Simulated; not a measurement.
**Magnetic state of HoSb from several starts**

Aim: find out whether HoSb carries moments, and which collinear order costs least.

Calculated with an electronic-structure code; PBE with U = 6 eV on Ho f; plane-wave spin-polarised DFT, collinear, default PAW files, self-consistent single point.

In doubt: a part-filled 4f shell, where there is one, can sit in one of many states, so energies may not be the lowest and differences between runs may mislead.

## 1. Starting point

It takes space group Fm-3m (No. 225, cubic). Conventional cell: a = 6.130 Å, b = 6.130 Å, c = 6.130 Å, α = 90.00°, β = 90.00°, γ = 90.00°. Nearest to Ho lie 6 Sb at 3.06 Å. Nearest to Sb lie 6 Ho at 3.06 Å. Farther neighbours are not listed.

## 2. Run 1 (ferro +)

The density is converged from the given moments; the state reached depends on that start.

All moments start parallel, the simplest order.

File input.yaml:

```yaml
crystal:
  lattice:
    - [0.0, 3.065, 3.065]
    - [3.065, 0.0, 3.065]
    - [3.065, 3.065, 0.0]
  atoms:
    - { symbol: Ho, position: [0.0, 0.0, 0.0], spin: 4.0 }
    - { symbol: Sb, position: [0.5, 0.5, 0.5] }
magnetization:
  spin_polarized: true
kpoints:
  mp_grid: { grid: [10, 10, 10] }
hamiltonian:
  xc: pbe
  hubbard: { sites: [{ species: Ho, l: f, u_eff: 6.0 }] }
scf:
  occupations: { method: fermi_dirac, width: 0.15 }
checkpoint:
  write: ground.run
  compress: false
  write_wavefunctions: false
  write_every: 100000
```

Run with:

```sh
> dft run input.yaml --threads 2 --pin off --max-ram 5120MiB --backend cpu --events-out ev --progress --plain --runs-dir out
```

Numbers of over 12 decimals in the logs are rounded to 6 here.

The log of the run:

```text
Ho: projections on atomic orbitals take those of the free atom [Kr 4d10] 4f11 5s2 5p6 5d0 6s2, of charge +0.00 (hamiltonian.pseudopotentials.projection_atoms); the dataset's partial waves leave at most 4.5e-4 of an orbital's norm unspanned inside its sphere
Sb: projections on atomic orbitals take those of the free atom [Kr] 4d10 5s2 5p3, of charge +0.00 (hamiltonian.pseudopotentials.projection_atoms); the dataset's partial waves leave at most 3.6e-6 of an orbital's norm unspanned inside its sphere
Engine: dft, aarch64-unknown-linux-gnu
Pseudopotentials: kind: paw
Pseudopotential: Ho, paw, valence charge 21, recommended cutoff 420 eV (normal), Ho.paw
Pseudopotential: Sb, paw, valence charge 15, recommended cutoff 420 eV (normal), Sb.paw
Functional definition: PBE
  parameter kappa = 0.804
  parameter beta = 0.066725
  exchange = pbe_x(kappa = kappa, mu = beta*pi^2/3)
  correlation = pbe_c(beta = beta)
Crystal: 2 atoms, lattice volume = 57.587 Å³
Basis set: ecut = 420 eV, 1139 PW (Γ)
Bands: 26, of which v1, the nominal top of the filled ones, is band 18 counted from 1 (17 counted from 0)
Symmetry: 48 space group operations
Space group: Fm-3m (ITA 225), of the structure as read, at distance tolerance 3.9e-5 Å
Magnetic group: BNS 225.116 (UNI 1618), of the structure as read, at distance tolerance 3.9e-5 Å
k-points: 47 of 1000
Non-local potential: Ho, projectors of the file, l = 0: 3, l = 1: 2, l = 2: 2, l = 3: 3
Non-local potential: Sb, projectors of the file, l = 0: 2, l = 1: 2, l = 2: 2, l = 3: 2
PAW form: soft (Blöchl's): semilocal exchange-correlation on the pseudo side does not see the compensation charge
PAW one-centre angular grid: Ho, 590 points (default); XC on 64 Gauss nodes
PAW one-centre angular grid: Sb, 590 points (default); XC on 64 Gauss nodes
Initial density: superposition of atomic densities (chi_scale 0.1, normalization cell, long waves kept (reshape's long-wave potential 0.00 eV rms))
Initial wavefunctions: pseudopotential atomic-orbital guess
Functional: x = pbe(κ = 0.804, μ = 0.219515), c = pbe(β = 0.066725)
SCF iter   1: F=—  HF=-17804.834841 eV  |F-HF|=—  |Δ(HF+E_count)|=         —  Δρ=3.57e-2 (↑2.62e-2 ↓3.57e-2)  dr2=7.78e-1  dr2_m=3.27e-1  M=3.833 μB ∫|m|=3.873 μB  β_m=0.30  ethr=3.10e-3  ⟨swp⟩=5.1  Hψ=9829  notcnv=0  defer=14
preconditioner: auto → Kerker (q_TF=auto, 2.523 Å⁻¹)  [metal: Δε(μ)=0.020 eV  Ē_g=17.548 eV  σ=0.150 eV  W_gap=0.03  n_scr=14 (ndim 8)  ℏωp=28.5 eV  f_vac=0.000  D(μ)=0.72/eV (n_scr^D=0)]
spin=Collinear: Kerker preconditioning applied to the charge; magnetization (m = ρ↑ − ρ↓) channel mixes plain (no charge-response kernel on spin).
SCF iter   2: F=—  HF=-17804.827835 eV  |F-HF|=—  |Δ(HF+E_count)|=   7.01e-3  Δρ=3.00e-2 (↑1.96e-2 ↓3.00e-2)  dr2=3.65e-1  dr2_m=2.30e-1  M=3.874 μB ∫|m|=3.920 μB  β_m=0.60  ethr=2.16e-3  ⟨swp⟩=1.9  Hψ=4002  notcnv=0
SCF iter   3: F=—  HF=-17805.234508 eV  |F-HF|=—  |Δ(HF+E_count)|=   4.07e-1  Δρ=1.57e-2 (↑3.21e-3 ↓1.57e-2)  dr2=1.58e-1  dr2_m=2.34e-2  M=4.014 μB ∫|m|=4.090 μB  β_m=0.79  ethr=1.01e-3  ⟨swp⟩=2.0  Hψ=4713  notcnv=0
SCF iter   4: F=—  HF=-17805.311929 eV  |F-HF|=—  |Δ(HF+E_count)|=   7.74e-2  Δρ=3.61e-3 (↑3.61e-3 ↓2.12e-3)  dr2=9.27e-3  dr2_m=4.27e-4  M=4.014 μB ∫|m|=4.098 μB  β_m=0.70  ethr=4.40e-4  ⟨swp⟩=2.8  Hψ=5521  notcnv=0
SCF iter   5: F=—  HF=-17805.244231 eV  |F-HF|=—  |Δ(HF+E_count)|=   6.77e-2  Δρ=2.72e-3 (↑1.12e-3 ↓2.72e-3)  dr2=1.29e-3  dr2_m=1.63e-3  M=4.016 μB ∫|m|=4.102 μB  β_m=0.74  ethr=2.58e-5  ⟨swp⟩=2.4  Hψ=5069  notcnv=0
SCF iter   6: F=—  HF=-17805.257732 eV  |F-HF|=—  |Δ(HF+E_count)|=   1.35e-2  Δρ=8.16e-4 (↑4.25e-4 ↓8.16e-4)  dr2=4.26e-4  dr2_m=5.26e-5  M=4.004 μB ∫|m|=4.086 μB  β_m=0.87  ethr=3.59e-6  ⟨swp⟩=2.0  Hψ=4344  notcnv=0
SCF iter   7: F=—  HF=-17805.258956 eV  |F-HF|=—  |Δ(HF+E_count)|=   1.22e-3  Δρ=4.09e-4 (↑1.39e-4 ↓4.09e-4)  dr2=1.16e-4  dr2_m=1.24e-5  M=3.999 μB ∫|m|=4.080 μB  β_m=0.91  ethr=1.18e-6  ⟨swp⟩=2.0  Hψ=4169  notcnv=0
SCF iter   8: F=—  HF=-17803.061314 eV  |F-HF|=—  |Δ(HF+E_count)|=         —  Δρ=1.20e-1 (↑6.17e-2 ↓1.20e-1)  dr2=1.94e0  dr2_m=4.35e0  M=2.605 μB ∫|m|=2.683 μB  β_m=0.91  ethr=3.22e-7  ⟨swp⟩=2.0  Hψ=4327  notcnv=0
Mixer restart at iter 8: flushing history
SCF iter   9: F=—  HF=-17805.049189 eV  |F-HF|=—  |Δ(HF+E_count)|=    1.99e0  Δρ=1.69e-2 (↑1.69e-2 ↓7.52e-3)  dr2=1.77e-1  dr2_m=2.07e-2  M=2.707 μB ∫|m|=2.772 μB  β_m=0.92  ethr=3.22e-7  ⟨swp⟩=6.7  Hψ=13050  notcnv=0
[...]
SCF iter  15: F=—  HF=-17804.632820 eV  |F-HF|=—  |Δ(HF+E_count)|=   1.73e-2  Δρ=4.83e-3 (↑3.08e-3 ↓4.83e-3)  dr2=2.00e-3  dr2_m=8.21e-3  M=3.231 μB ∫|m|=3.231 μB  β_m=0.97  ethr=3.22e-7  ⟨swp⟩=3.4  Hψ=6918  notcnv=0
SCF iter  16: F=—  HF=-17804.639959 eV  |F-HF|=—  |Δ(HF+E_count)|=   7.14e-3  Δρ=1.85e-3 (↑1.85e-3 ↓1.78e-3)  dr2=4.30e-5  dr2_m=1.74e-3  M=3.247 μB ∫|m|=3.247 μB  β_m=0.99  ethr=3.22e-7  ⟨swp⟩=3.9  Hψ=6593  notcnv=0
SCF iter  17: F=—  HF=-17804.640441 eV  |F-HF|=—  |Δ(HF+E_count)|=   4.81e-4  Δρ=1.25e-3 (↑9.85e-5 ↓1.25e-3)  dr2=8.77e-4  dr2_m=2.08e-4  M=3.249 μB ∫|m|=3.249 μB  β_m=0.78  ethr=1.20e-7  ⟨swp⟩=3.1  Hψ=5785  notcnv=0
Symmetry: 24 space group operations
k-points: 61 of 1000
Initial density: handed on by an earlier stage of this run
SCF iter   1: F=—  HF=-17805.264088 eV  |F-HF|=—  |Δ(HF+E_count)|=         —  Δρ=1.83e-2 (↑1.66e-4 ↓1.83e-2)  dr2=2.06e-2  dr2_m=4.43e-2  M=3.992 μB ∫|m|=4.085 μB  ethr=2.78e-6  ⟨swp⟩=6.8  Hψ=17831  notcnv=0  defer=20
iteration 1: the SCF starts in the orbital order of the open f shells that the search before it chose, by its bands or by converging an SCF in each of two, with that order's moments; the next order that was found lies 2 meV higher
preconditioner: auto → Kerker (q_TF=auto, 2.523 Å⁻¹)  [metal: Δε(μ)=0.194 eV  Ē_g=18.493 eV  σ=0.150 eV  W_gap=0.31  n_scr=14 (ndim 8)  ℏωp=28.5 eV  f_vac=0.000  D(μ)=0.33/eV (n_scr^D=0)]
spin=Collinear: Kerker preconditioning applied to the charge; magnetization (m = ρ↑ − ρ↓) channel mixes plain (no charge-response kernel on spin).
SCF iter   2: F=—  HF=-17805.272225 eV  |F-HF|=—  |Δ(HF+E_count)|=   8.14e-3  Δρ=1.38e-3 (↑1.09e-3 ↓1.38e-3)  dr2=4.02e-3  dr2_m=2.14e-5  M=3.999 μB ∫|m|=4.095 μB  β_m=0.30  ethr=2.78e-6  ⟨swp⟩=3.2  Hψ=8331  notcnv=0
SCF iter   3: F=—  HF=-17805.271408 eV  |F-HF|=—  |Δ(HF+E_count)|=   8.17e-4  Δρ=5.17e-4 (↑5.17e-4 ↓4.27e-4)  dr2=8.27e-4  dr2_m=9.09e-6  M=3.996 μB ∫|m|=4.092 μB  β_m=0.37  ethr=2.78e-6  ⟨swp⟩=2.0  Hψ=5143  notcnv=0
SCF iter   4: F=—  HF=-17805.271315 eV  |F-HF|=—  |Δ(HF+E_count)|=   9.33e-5  Δρ=3.33e-4 (↑3.33e-4 ↓2.59e-4)  dr2=3.36e-4  dr2_m=4.29e-6  M=3.996 μB ∫|m|=4.093 μB  β_m=0.51  ethr=2.30e-6  ⟨swp⟩=1.0  Hψ=3176  notcnv=0
SCF iter   5: F=—  HF=-17805.271234 eV  |F-HF|=—  |Δ(HF+E_count)|=   8.06e-5  Δρ=1.30e-4 (↑4.50e-5 ↓1.30e-4)  dr2=7.45e-6  dr2_m=2.21e-6  M=3.995 μB ∫|m|=4.093 μB  β_m=0.76  ethr=9.34e-7  ⟨swp⟩=2.2  Hψ=5436  notcnv=0
SCF iter   6: F=—  HF=-17805.271249 eV  |F-HF|=—  |Δ(HF+E_count)|=   1.55e-5  Δρ=5.42e-5 (↑2.24e-5 ↓5.42e-5)  dr2=1.43e-6  dr2_m=1.90e-7  M=3.995 μB ∫|m|=4.093 μB  β_m=0.88  ethr=2.07e-8  ⟨swp⟩=2.0  Hψ=5577  notcnv=0
SCF iter   7: F=-17805.271249 eV  HF=-17805.271249 eV  |F-HF|=3.37e-8  |Δ(HF+E_count)|=   2.03e-7  Δρ=4.35e-6 (↑4.35e-6 ↓3.72e-6)  dr2=2.71e-8  dr2_m=2.27e-9  M=3.995 μB ∫|m|=4.093 μB  ethr=2.78e-10  ⟨swp⟩=3.4  Hψ=12058  notcnv=0
SCF 1 converged in 7 iterations: F = -17805.271249 eV  dr2 = 2.71e-8
  greatest PAW one-centre occupation: 0.995 electrons in one spin orbital (limit 2), on the Sb atom at site 1 (counted from 0), in its partial waves of l = 2
SCF converged after 24 iterations (17 of them in the search for the orbital order of the open f shells)
Magnetization: 3.9952 μB (19.9976 up, 16.0024 down)
Absolute magnetization: 4.0867 μB (∫|ρ↑−ρ↓|, with the PAW one-centre terms)
Spin contamination: 0.0249 ħ² per cell (⟨S²⟩ above its minimum at these occupations)
Per-site moments (μB) at R_I (Å): [(4.009170, 1.2643125), (-0.036445, 1.2643125)]
Free energy (F): -17805.271249 eV
Harris-Foulkes:  -17805.271249 eV  (|F-HF|=3.37e-8)
Internal energy: -17805.236638 eV  (E = F + TS)
E sigma→0 (E₀):  -17805.253944 eV
Entropy (-TS):   -0.034611 eV (-17.306 meV/atom)
Fermi energy:    11.901945 eV
--- Per-component energies (eV) ---
  E_band       = -204.345810
  E_kinetic    = 586.413499
  E_local      = -5406.695671  (includes V_loc(G=0)·N_el)
  E_nonlocal   = 965.547808
  E_hartree    = 2345.995503
  E_xc         = -337.982131
  E_vxc        = -325.978675  (∫ρ·V_xc dr)
  E_hubbard    = 0.221534  (on-site DFT+U / exact-exchange correction)
  E_vhub       = -29.602840  (the Hubbard potential's part of the band-sum identity)
  E_paw        = -11565.964616  (= ΣΔE_a)
  E_vpaw       = -686.023575  (= ΣTr[D̂ρ^β])
  E_aug_tail   = 0.000033  (compensation charges beyond the density's cutoff)
  E_ewald      = -4392.772597
  E_smearing   = -0.034611  (= −TS)
  E_closure    = -0.000000  (closes the sum)
  Σ components = -17805.271249   (vs F -17805.271249, Δ=0.00e0)
--- Band table (eV; the first three rows and the last of 122) ---
  k-point 0 ↑: bands = [... 14 lower, 3.6865, 3.6865, 3.6865, 12.8201, 12.8201, 12.8201, 12.9598, 12.9598, ... 4 higher]
  k-point 1 ↑: bands = [... 14 lower, 3.6856, 3.6856, 3.6875, 11.6320, 12.0218, 12.0218, 13.1718, 13.1718, ... 4 higher]
  k-point 2 ↑: bands = [... 14 lower, 3.6834, 3.6834, 3.6918, 10.1756, 11.1800, 11.1800, 13.5261, 13.5261, ... 4 higher]
  k-point 60 ↓: bands = [... 14 lower, 9.6981, 9.7846, 12.7790, 12.7927, 12.8294, 12.9645, 13.9996, 14.8622, ... 4 higher]
Occupation matrices written to <dir>
```

Wall time 92 s (2 threads of Arm Neoverse V2, shared host); peak memory 0.5 GiB; 2.9 min of CPU time.

Reading the cycles: dr2 is the Hartree energy of the density residual (eV), the measure of convergence; HF is the Harris–Foulkes estimate of the energy, which meets the free energy F at convergence.

Site moment by atom:

| atom | site moment (μB) |
| --- | --- |
| Ho1 | 4.01 |
| Sb2 | -0.04 |

The run ends ferromagnetic, with moments up to 4.01 μB.

## 3. Run 2 (antiferro q=(0,1/2,1/2) +−)

Wavevectors q are in fractions of the reciprocal vectors of the first cell as typed.

Opposed moments come next; the k mesh has the same density, so that energies compare.

The shells start from the occupation matrices of the lowest run so far, in the hope that the orders share one orbital state.

The cell is doubled to 4 atoms to hold this order.

File input.yaml:

```yaml
crystal:
  lattice:
    - [0.0, 3.065, 3.065]
    - [6.13, 0.0, 6.13]
    - [6.13, 3.065, 3.065]
  atoms:
    - { symbol: Ho, position: [0.0, 0.0, 0.0], spin: 4.0 }
    - { symbol: Ho, position: [0.0, 0.5, 0.0], spin: -4.0 }
    - { symbol: Sb, position: [0.5, 0.0, 0.5] }
    - { symbol: Sb, position: [0.5, 0.5, 0.5] }
magnetization:
  spin_polarized: true
kpoints:
  mp_grid: { grid: [10, 5, 10] }
hamiltonian:
  xc: pbe
  hubbard:
    occupation_matrices:
      a0_more:
        matrix:
          - [0.9965, 0.0, 0.0, -0.0004, 0.0, 0.0, 0.0]
          - [0.0, 0.9963, 0.0, 0.0, 0.0, 0.0002, 0.0]
          - [0.0, 0.0, 0.997, 0.0, 0.0, 0.0, 0.0]
          - [-0.0004, 0.0, 0.0, 0.9967, 0.0, 0.0, 0.0]
          - [0.0, 0.0, 0.0, 0.0, 0.9955, 0.0, 0.0]
          - [0.0, 0.0002, 0.0, 0.0, 0.0, 0.9969, 0.0]
          - [0.0, 0.0, 0.0, 0.0, 0.0, 0.0, 0.9962]
      a0_less:
        matrix:
          - [0.2273, 0.0, 0.0, -0.4051, 0.0, 0.0, 0.0]
          - [0.0, 0.1837, 0.0, 0.0, 0.0, 0.3713, 0.0]
          - [0.0, 0.0, 0.9681, 0.0, 0.0, 0.0, -0.1688]
          - [-0.4051, 0.0, 0.0, 0.7851, 0.0, 0.0, 0.0]
          - [0.0, 0.0, 0.0, 0.0, 0.002, 0.0, 0.0]
          - [0.0, 0.3713, 0.0, 0.0, 0.0, 0.8287, 0.0]
          - [0.0, 0.0, -0.1688, 0.0, 0.0, 0.0, 0.0443]
    sites:
      - { site: 0, l: f, u_eff: 6.0, starting_ns: [{ spin: up, occupation_matrix: a0_more }, { spin: down, occupation_matrix: a0_less }] }
      - { site: 1, l: f, u_eff: 6.0, starting_ns: [{ spin: up, occupation_matrix: a0_less }, { spin: down, occupation_matrix: a0_more }] }
scf:
  occupations: { method: fermi_dirac, width: 0.15 }
  lower_state_search: "off"
checkpoint:
  write: ground.run
  compress: false
  write_wavefunctions: false
  write_every: 100000
output:
  write_density: true
  write_potential: true
  elf: true
  volumetric_format: npy
```

The log of the run:

```text
Warning: crystal.symmetry: narrowed to the stabiliser of the occupation matrices — unitary ops 16 → 8, anti-unitary 16 → 8; lowered by the specified shells (site 0, l: f), (site 1, l: f); largest admitted image defect 4.4e-16, smallest excluded 8.1e-1 — at a splitting's scale: the group the occupation matrices' own texture admits
basis.fft_grid_basis auto: the FFT boxes are laid along the combinations [[1, 0, 0], [-1, 1, 0], [0, -1, 1]] of the cell's own vectors, 4.335, 7.508 and 4.335 Å long. The dense box has 30×54×30 points. Along the cell's own vectors, as sized, it would have 30×60×54, 2.00 times as many. basis.fft_grid_basis: typed keeps the cell's own vectors: state it where this run's energies or levels are differenced outside the eng [...]
[...]
band count auto-derived: 49, from the close of a first SCF at 48 (N_el = 72.0; filled up to band 36; 48 by the electrons, moments and atoms)
[...]
Crystal: 4 atoms, lattice volume = 115.173 Å³
Basis set: ecut = 420 eV, 2245 PW (Γ), FFT grids on a1, −a1+a2, −a2+a3
Bands: 48, of which v1, the nominal top of the filled ones, is band 36 counted from 1 (35 counted from 0)
Symmetry: 8 space group operations
k-points: 93 of 500
[...]
Starting moments: Σ|m| = 8 μB on 2 of 4 sites
[...]
iter 1 solved again at ethr=2.59e-3 eV; its pass at ethr=3.10e-3 eV (dr2=1.87e0 eV) is discarded
[...]
SCF iter   6: F=—  HF=-35610.467680 eV  |F-HF|=—  |Δ(HF+E_count)|=   7.33e-2  Δρ=8.13e-4 (↑8.13e-4 ↓8.13e-4)  dr2=4.31e-3  dr2_m=5.42e-5  M=0.000 μB ∫|m|=8.171 μB  β_m=0.30  ethr=2.62e-5  ⟨swp⟩=2.0  Hψ=7454  notcnv=0
[...]
spin-set hold released at iteration 6 (site moments contracting): the magnetisation degrees of freedom join the quasi-Newton model from the next iteration; the mixer history was flushed
SCF iter   7: F=—  HF=-35610.505309 eV  |F-HF|=—  |Δ(HF+E_count)|=   3.76e-2  Δρ=5.87e-4 (↑5.87e-4 ↓5.87e-4)  dr2=1.84e-3  dr2_m=6.86e-5  M=0.000 μB ∫|m|=8.170 μB  β_m=0.65  ethr=5.98e-6  ⟨swp⟩=2.0  Hψ=7221  notcnv=0
[...]
SCF iter  15: F=-35610.543771 eV  HF=-35610.543771 eV  |F-HF|=7.19e-8  |Δ(HF+E_count)|=   4.05e-7  Δρ=2.09e-6 (↑2.09e-6 ↓2.09e-6)  dr2=1.09e-8  dr2_m=1.05e-9  M=0.000 μB ∫|m|=8.174 μB  ethr=4.80e-11  ⟨swp⟩=3.0  Hψ=10999  notcnv=0
SCF 1, on 48 bands, converged in 15 iterations: F = -35610.543771 eV; the run's SCF on all bands comes behind
[...]
The result of the SCF on 48 bands, without forces or a stress, told ahead of the SCF on all bands, whose result is the run's:
SCF converged after 15 iterations
Magnetization: 0.0000 μB (36.0000 up, 36.0000 down)
Absolute magnetization: 8.1615 μB (∫|ρ↑−ρ↓|, with the PAW one-centre terms)
[...]
Per-site moments (μB) at R_I (Å): [(4.016699, 1.2643125), (-4.016699, 1.2643125), (0.014047, 1.2643125), (-0.014047, 1.2643125)]
Free energy (F): -35610.543771 eV
[...]
Internal energy: -35610.474155 eV  (E = F + TS)
E sigma→0 (E₀):  -35610.508963 eV
Entropy (-TS):   -0.069616 eV (-17.404 meV/atom)
Fermi energy:    11.902523 eV
[...]
--- Specified on-site occupations, and those of the state reported ---
  electrons in the specified blocks: 20.0286 specified, 20.0292 found
  site 0 (l=f) ↓: largest change of an orbital's occupation 0.0009; electrons 3.0392 specified, 3.0394 found; spectral distance 0.0008
  site 1 (l=f) ↑: largest change of an orbital's occupation 0.0009; electrons 3.0392 specified, 3.0394 found; spectral distance 0.0008
[...]
--- Band table (eV; the first three rows and the last of 186) ---
  k-point 0 ↑: bands = [... 32 lower, 11.2836, 11.4380, 12.3972, 12.4020, 12.4416, 12.9379, 13.0979, 13.0981, ... 8 higher]
  k-point 1 ↑: bands = [... 32 lower, 11.0876, 11.5830, 11.9330, 11.9541, 12.0690, 12.8324, 12.8854, 12.9229, ... 8 higher]
  k-point 2 ↑: bands = [... 32 lower, 10.1822, 10.7469, 11.1959, 11.1986, 12.6700, 12.7970, 12.8276, 12.9043, ... 8 higher]
  k-point 92 ↓: bands = [... 32 lower, 9.6014, 9.7251, 9.7265, 9.7343, 12.7474, 12.7944, 12.8217, 12.9631, ... 8 higher]
Bands: 49, of which v1, the nominal top of the filled ones, is band 36 counted from 1 (35 counted from 0)
[...]
Starting moments: Σ|m| = 8 μB on 2 of 4 sites; this step starts from the density that it was given
[...]
SCF iter   1: F=—  HF=-35610.543772 eV  |F-HF|=—  |Δ(HF+E_count)|=         —  Δρ=2.12e-6 (↑2.12e-6 ↓2.12e-6)  dr2=1.19e-8  dr2_m=1.10e-9  M=0.000 μB ∫|m|=8.174 μB  β_m=0.30  ethr=1.81e-7  ⟨swp⟩=3.7  Hψ=29756  notcnv=0
eigensolver tolerance schedule: the retry pair's looser diagonalisation over-reported the residual by 10941.26 of it (diagonalisation noise at 1.77 of the residual, at the tolerance the schedule requests for it); recorded, not acted on — ethr = c·dr2/N_el stays at c = 1.0e-1
[...]
SCF iter   2: F=-35610.543771 eV  HF=-35610.543771 eV  |F-HF|=7.79e-8  |Δ(HF+E_count)|=   2.55e-7  Δρ=1.63e-6 (↑1.63e-6 ↓1.63e-6)  dr2=4.31e-9  dr2_m=9.01e-10  M=0.000 μB ∫|m|=8.174 μB  ethr=1.65e-11  ⟨swp⟩=8.2  Hψ=19572  notcnv=0
SCF 2 converged in 2 iterations: F = -35610.543771 eV  dr2 = 4.31e-9
SCF converged after 17 iterations (15 of them on 48 bands)
Magnetization: 0.0000 μB (36.0000 up, 36.0000 down)
Absolute magnetization: 8.1616 μB (∫|ρ↑−ρ↓|, with the PAW one-centre terms)
[...]
Per-site moments (μB) at R_I (Å): [(4.016701, 1.2643125), (-4.016701, 1.2643125), (0.014047, 1.2643125), (-0.014047, 1.2643125)]
Free energy (F): -35610.543771 eV
[...]
Internal energy: -35610.474158 eV  (E = F + TS)
E sigma→0 (E₀):  -35610.508965 eV
Entropy (-TS):   -0.069613 eV (-17.403 meV/atom)
Fermi energy:    11.902531 eV
[...]
--- Specified on-site occupations, and those of the state reported ---
  electrons in the specified blocks: 20.0286 specified, 20.0292 found
[...]
--- Band table (eV; the first three rows and the last of 186) ---
  k-point 0 ↑: bands = [... 32 lower, 11.2836, 11.4380, 12.3972, 12.4021, 12.4416, 12.9380, 13.0979, 13.0981, ... 9 higher]
  k-point 1 ↑: bands = [... 32 lower, 11.0876, 11.5830, 11.9330, 11.9541, 12.0690, 12.8324, 12.8854, 12.9229, ... 9 higher]
  k-point 2 ↑: bands = [... 32 lower, 10.1822, 10.7469, 11.1959, 11.1986, 12.6700, 12.7970, 12.8276, 12.9043, ... 9 higher]
  k-point 92 ↓: bands = [... 32 lower, 9.6014, 9.7251, 9.7265, 9.7343, 12.7474, 12.7944, 12.8217, 12.9631, ... 9 higher]
Occupation matrices written to <dir>
```

Wall time 44 s (2 threads); peak memory 1 GiB; 87 s of CPU time.

Site moment by atom:

| atom | site moment (μB) |
| --- | --- |
| Ho1 | 4.02 |
| Ho2 | -4.02 |
| Sb3 | 0.01 |
| Sb4 | -0.01 |

The run ends antiferromagnetic, with moments up to 4.02 μB, 0.318 meV an atom below the first run in free energy.

(Part 1 of 2 ends here.)

[Logs and program files are shortened in this print: banners, set-up blocks, solver, clock and traceback lines can be left out without a mark of their own.]

[Logs are printed without paths, hosts, clocks, repeated set-up lines and the standing remarks that a program may print on its own settings, such as how far it seeks lower states.]

[Hosts, paths, dates, database ids (printed as entryN), source tags and the programs' standing remarks are cut or masked in the printed files.]

[Where a cell is said to come from a database of computed structures, the database is the Materials Project.]
